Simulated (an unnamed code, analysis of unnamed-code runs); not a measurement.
# S_Zn (0) in a 56-atom cell of Al2ZnS4 (Fd-3m), part 2 of 2

Wanted: the geometry of S_Zn at charge 0 in Al2ZnS4 (Fd-3m), and the states that it brings. We take a cell of 56 host atoms with 1 Zn taken out and 1 S put in.

unnamed code; plane-wave PAW DFT, PBEsol; relaxation and single points of a defect supercell.

So far: The starting structure; Geometry, PBEsol.

**3. Single point on the relaxed structure**

Level of this step: plane-wave PAW DFT, PBEsol; single point of a neutral defect supercell on the structure relaxed with PBEsol; PAW set soft_1 (unnamed code).

Defect states can disperse in a cell of this size, so the energy is taken again at a 2×2×2 shifted mesh, on the relaxed structure. This run also reports how far each state near the gap is spread.

The sampling is now a 2×2×2 shifted mesh.

q0.point/input.yaml reads:

```yaml
crystal:
  checkpoint: "../q0.relax_smeared.run"
  host: checkpoint
basis:
  ecutwfc: 420
  xc_grid: 2
hamiltonian:
  xc: pbesol
  pseudopotentials: { kind: paw, paw: { folder: soft_1 }, xc_functional: pbe }
kpoints:
  mp_grid: { grid: [2, 2, 2], shift: [0.5, 0.5, 0.5] }
scf:
  occupations: { method: fermi_dirac, width: 0.01 }
  max_iter: 60
output:
  forces: true
  eigenvalues: true
  charged_corrections:
    epsilon: 6.54
    static_epsilon: 11.03
    defect_position: [0.75, 0.75, 0.25]
  eigenstates: { localisation: true }
  populations: true
  band_densities: [{ bands: [v1, v1] }, { bands: [c1, c1] }]
  write_density: true
  write_potential: true
  volumetric_format: npy
  elf: true
checkpoint:
  read: "../q0.relax_smeared.run"
  write: "../q0.point.run"
  compress: false
  write_wavefunctions: false
  write_every: 100000
```

On the command line:

```console
$ dft run input.yaml --threads 4 --pin off --max-ram 7536MiB --backend cpu --events-out ev --progress --plain --runs-dir out
```

Numbers of over 12 decimals in the logs are rounded to 6 here.

Output:

```text
[...]
crystal.checkpoint: the structure is that of <dir>, a `relax` run, at its step 9: its result, under pbesol at a charge of 0 e; 56 atoms read, 0 with a starting moment; crystal.structure_sha256 for this input is
[...]
Crystal: 56 atoms, lattice volume = 992.076 Å³
Basis set: ecut = 420 eV, 19381 PW (Γ), exchange–correlation on 144×144×144 points (8 copies of the dense FFT grid, shifted against one another)
Bands: 221, of which v1, the nominal top of the filled ones, is band 165 counted from 1 (164 counted from 0)
Symmetry: 1 space group operations
[...]
k-points: 4 of 8 (time reversal used)
[...]
Stability of the state it starts from, as read at its close in the unpolarized treatment: not read negative (Ritz values of 1 − χ₀K, real part plus size of imaginary part, from 1.1 to 1.7, by its mixing steps under no symmetry)
[...]
iter 1 solved again at ethr=1.70e-5 eV; its pass at ethr=3.10e-3 eV (dr2=5.60e-2 eV) is discarded
[...]
SCF iter   8: F=-60617.012748 eV  HF=-60617.012748 eV  |F-HF|=6.41e-8  |Δ(HF+E_count)|=   7.92e-8  Δρ=3.24e-6  dr2=6.31e-8  ethr=3.03e-11  ⟨swp⟩=17.8  Hψ=8891  notcnv=0
SCF 1 converged in 8 iterations: F = -60617.012748 eV  dr2 = 6.31e-8
[...]
SCF converged after 8 iterations
Free energy (F): -60617.012748 eV
[...]
Internal energy: -60617.012748 eV  (E = F + TS)
E sigma→0 (E₀):  -60617.012748 eV
Fermi energy:    7.504775 eV
[...]
--- Forces (eV/Å), atoms counted from 1 ---
  atom   1  Al     0.00318627     0.00375976     0.00136923
  atom   2  Al     0.03994970    -0.02435484     0.01271557
  [... 1 atom left out ...]
  atom   4  Al    -0.02180288    -0.02394925     0.00591726
  [... 2 atoms left out ...]
  atom   7  Al    -0.02342330     0.00659832    -0.02463303
  [... 6 atoms left out ...]
  atom  14  Al     0.00733030    -0.02330527    -0.02181640
  [... 5 atoms left out ...]
  atom  20  S     -0.10833146    -0.10635397    -0.10667309
  [... 7 atoms left out ...]
  atom  28  S      0.09806426     0.03242516     0.03415748
  [... 7 atoms left out ...]
  atom  36  S     -0.02696418    -0.02715492    -0.02677945
  [... 1 atom left out ...]
  atom  38  S      0.01360999    -0.01247089    -0.01236400
  [... 9 atoms left out ...]
  atom  48  S     -0.01172608    -0.01062447     0.01368291
  [... 3 atoms left out ...]
  atom  52  S      0.03014085     0.09842523     0.03476009
  [... 3 atoms left out ...]
  atom  56  S      0.03282802     0.03460760     0.09977919
  max |Σ_I F_I| component: 9.84e-6 eV/Å
--- Band table (eV) ---
[...]
[... further k-points left out ...]
--- Löwdin populations: 56 sites ---
  site symbol       q [e]
     0     Al      2.5637
     1     Al      2.5701
  [... 1 atom left out ...]
     3     Al      2.5577
  [... 2 atoms left out ...]
     6     Al      2.5577
  [... 6 atoms left out ...]
    13     Al      2.5577
  [... 5 atoms left out ...]
    19      S      5.8723
  [... 7 atoms left out ...]
    27      S      6.0962
  [... 7 atoms left out ...]
    35      S      6.3264
  [... 1 atom left out ...]
    37      S      6.4333
  [... 9 atoms left out ...]
    47      S      6.4333
  [... 3 atoms left out ...]
    51      S      6.0963
  [... 3 atoms left out ...]
    55      S      6.0975
  spilling = 0.010201 (of n_electrons = 330.000000)
--- Band densities, each state counted as filled ---
  window                                       electrons  max residual (eV)  cut levels
  bands: [v1, v1]                               2.000000             3.0e-9           0
  bands: [c1, c1]                               2.000000             4.4e-4           0
```

Elapsed: 93 s, on 4 threads of Arm Neoverse V2, shared host; peak memory 3.9 GiB.

Under PBEsol at a 2×2×2 shifted mesh the largest force component on this structure is 0.11 eV/Å, so it isn't at rest in these settings.

From eigenstates.tsv, first k-point; energies on the run's zero. The participation number counts the atoms that a state is spread over, of 56; bands count from 0.

```csv
spin,band,energy (eV),occupation,participation,largest share on,share
both,159,5.915,2.00,26.0,S36,0.09
both,160,5.919,2.00,35.9,S31,0.04
both,161,6.015,2.00,11.1,S20,0.15
both,162,6.050,2.00,37.6,S36,0.05
both,163,6.050,2.00,37.6,S36,0.05
both,164,6.739,2.00,6.8,S20,0.29
both,165,8.373,0.00,7.0,S20,0.31
both,166,8.377,0.00,7.0,S20,0.31
both,167,9.164,0.00,40.1,Al9,0.05
both,168,9.297,0.00,44.2,Al4,0.05
both,169,9.298,0.00,44.2,Al14,0.04
```

Under PBEsol at the first k-point of a 2×2×2 shifted mesh, the highest filled state is spread over 7 of 56 atoms, and the lowest empty one, 1.63 eV above it, is spread over 7 of 56 atoms.

Valence electrons by atom (Löwdin), nearest atoms first, with the excess over far atoms of the same element, which can also hold differences between inequivalent host sites (the log counts sites from 0):

```csv
atom,distance from the centre (Å),electrons,excess
S20,0.72,5.872,-0.563
S36,2.39,6.326,-0.108
S52,2.41,6.096,-0.339
S28,2.41,6.096,-0.339
S56,2.41,6.097,-0.337
Al7,4.12,2.558,-0.007
Al14,4.12,2.558,-0.007
Al4,4.13,2.558,-0.007
```

Smooth density of the highest filled band in the ac plane at fractional y = 0.750, through the centre, with atoms of Zn and S within 0.45 Å of it.

Values in Å⁻³, 13 rows by 16 columns, each cell a mean:
```
0.00 0.00 0.00 0.00 0.00 0.00 0.00 0.00 0.00 0.00 0.00 0.00 0.00 0.00 0.00 0.00
0.00 0.00 0.00 0.00 0.00 0.00 0.00 0.00 0.00 0.00 0.00 0.00 0.00 0.00 0.00 0.00
0.00 0.00 0.00 0.00 0.00 0.00 0.00 0.00 0.00 0.00 0.00 0.00 0.00 0.00 0.00 0.00
0.00 0.00 0.00 0.00 0.00 0.00 0.00 0.00 0.00 0.00 0.00 0.00 0.00 0.00 0.00 0.00
0.00 0.00 0.00 0.00 0.00 0.00 0.00 0.00 0.00 0.00 0.00 0.00 0.00 0.00 0.00 0.00
0.00 0.00 0.00 0.00 0.00 0.00 0.00 0.00 0.00 0.00 0.00 0.00 0.00 0.00 0.00 0.00
0.00 0.00 0.00 0.00 0.00 0.00 0.00 0.00 0.00 0.00 0.00 0.00 0.00 0.00 0.00 0.00
0.00 0.00 0.00 0.00 0.00 0.00 0.00 0.00 0.00 0.00 0.00 0.00 0.00 0.01 0.01 0.00
0.00 0.00 0.00 0.00 0.00 0.00 0.00 0.00 0.00 0.00 0.01 0.03 0.02 0.00 0.01 0.00
0.00 0.00 0.00 0.00 0.00 0.00 0.00 0.00 0.00 0.00 0.03 0.24 0.20 0.02 0.00 0.00
0.00 0.00 0.00 0.00 0.00 0.00 0.00 0.00 0.00 0.01 0.02 0.08 0.13 0.02 0.00 0.00
0.00 0.00 0.00 0.00 0.00 0.00 0.00 0.00 0.00 0.01 0.02 0.01 0.00 0.00 0.00 0.00
0.00 0.00 0.00 0.00 0.00 0.00 0.00 0.00 0.00 0.00 0.00 0.00 0.00 0.00 0.00 0.00
```
Columns run along a (10.0 Å), rows up along c (10.0 Å). Atoms in or near the plane, at fractional coordinates: Zn at (0.25, 0.75), S at (0.71, 0.21).

Smooth density of the lowest empty band in the ac plane at fractional y = 0.750, through the centre, with atoms of Zn and S within 0.45 Å of it.

Ten steps, logarithmic in the rise over the least value, from '0' (0.00 Å⁻³) to '9' (0.22 Å⁻³), each cell a mean:
```
0000000000000000000000000000
0001000000000000000000000000
0000000000000000000000000000
0000001111000000000000000000
0000011111100000000000000000
0000112311100000000000000000
0000111211000000000000000000
0000011111000000000000000000
0000001100011000000000000000
0000000000111000000000000000
0000000000111000000000000000
0000000000000000000000000000
0000000000000000001000000000
0000000000000000122100000000
0000000000000001222100000000
0000000000000001233221000000
0000000000000002356653110000
0000000000000013578863210000
0000000000000013579877530000
0000000000000012467899742110
0000000000000001235899742210
0000000000000000014677632110
0000000000000000002444321100
0000000000000000000122100000
```
Columns run along a (10.0 Å), rows up along c (10.0 Å). Atoms in or near the plane, at fractional coordinates: Zn at (0.25, 0.75), S at (0.71, 0.21).

Valence density in the ac plane at fractional y = 0.750, through the centre, with atoms of Zn and S within 0.45 Å of it. It is the smooth field of the valence electrons, not physical close to the nuclei.

Ten steps, logarithmic in the rise over the least value, from '0' (0 e/Å³) to '9' (26 e/Å³), each cell a mean:
```
0000000000000000000000000000
0000000000000000111100011100
0000000000000000122110112110
0000111211100000122100112110
0000125641100000111100011100
0000148972100000000000000000
0000137862100000011000001000
0000113321100000111100011110
0000011111100000122110112110
0000000000000000111100111110
0000000000000000011000001100
0000000000000000000000000000
0000000000000000000000000000
0011110001110000000000000000
0012211011211000000000000000
0011110011211000000000000000
0011100001110000001121100000
0000000000000000012333100000
0001100000110000012333210000
0011110001111000013333210000
0012211011221000012222100000
0011110011111000011110000000
0001100000110000000000000000
0000000000000000000000000000
```
Columns run along a (10.0 Å), rows up along c (10.0 Å). Atoms in or near the plane, at fractional coordinates: Zn at (0.25, 0.75), S at (0.71, 0.21).

**4. Summary of results**

| Property | Result |
| --- | --- |
| charge | 0 |
| total moment | none, the run has no spin polarisation |
| energy gained in the first finished relaxation of this state as set up | 2.52 eV, from the randomly displaced start |
| largest displacement from the ideal sites | 0.72 Å |
| neighbours of S20 | S 2.27, S 2.27, S 2.27, S 3.11, S 3.54, S 3.54, S 3.55, Zn 3.58 Å |
| move of S20 off its site | 0.72 Å |
| highest filled state at the first k-point | spread over 7 of 56 atoms |
| lowest empty state at the first k-point | 1.63 eV above it, spread over 7 of 56 atoms |

**Reading.** At charge 0 the cell relaxes by 2.52 eV from its start (a figure that depends in part on that start) in its first finished relaxation; after the last one (PBEsol) atoms stand up to 0.72 Å from the ideal sites; at the first k-point the highest filled state is spread over 7 of 56 atoms and the lowest empty one lies 1.63 eV above it. place-levels (PBEsol) holds charge 0 at 0 μB, and puts (+1/0) at 0.26 eV above the valence top, with a gap of 2.37 eV. The energy fell by 2.518 eV from the randomly displaced start; against the sites as typed, S20 ends farthest off, by 0.72 Å, once the mean shift is taken out. S20 ends 0.72 Å from where it was put, so the defect's name tells the start alone. Limits: PBEsol makes the gap too small and tends to spread out bound carriers; force components of up to 0.11 eV/Å remain in a run at the final settings.

[Logs are printed without paths, hosts, clocks, repeated set-up lines and the standing remarks that a program may print on its own settings, such as how far it seeks lower states.]

[Hosts, paths, dates, database ids (printed as entryN), source tags and the programs' standing remarks are cut or masked in the printed files.]

[A defect's name tells the site on which it was built; relaxed atoms can leave that site.]

[For some hosts the program warned that the k-mesh of the response run may be too coarse for force constants and the static dielectric constant; such warnings are not shown here.]
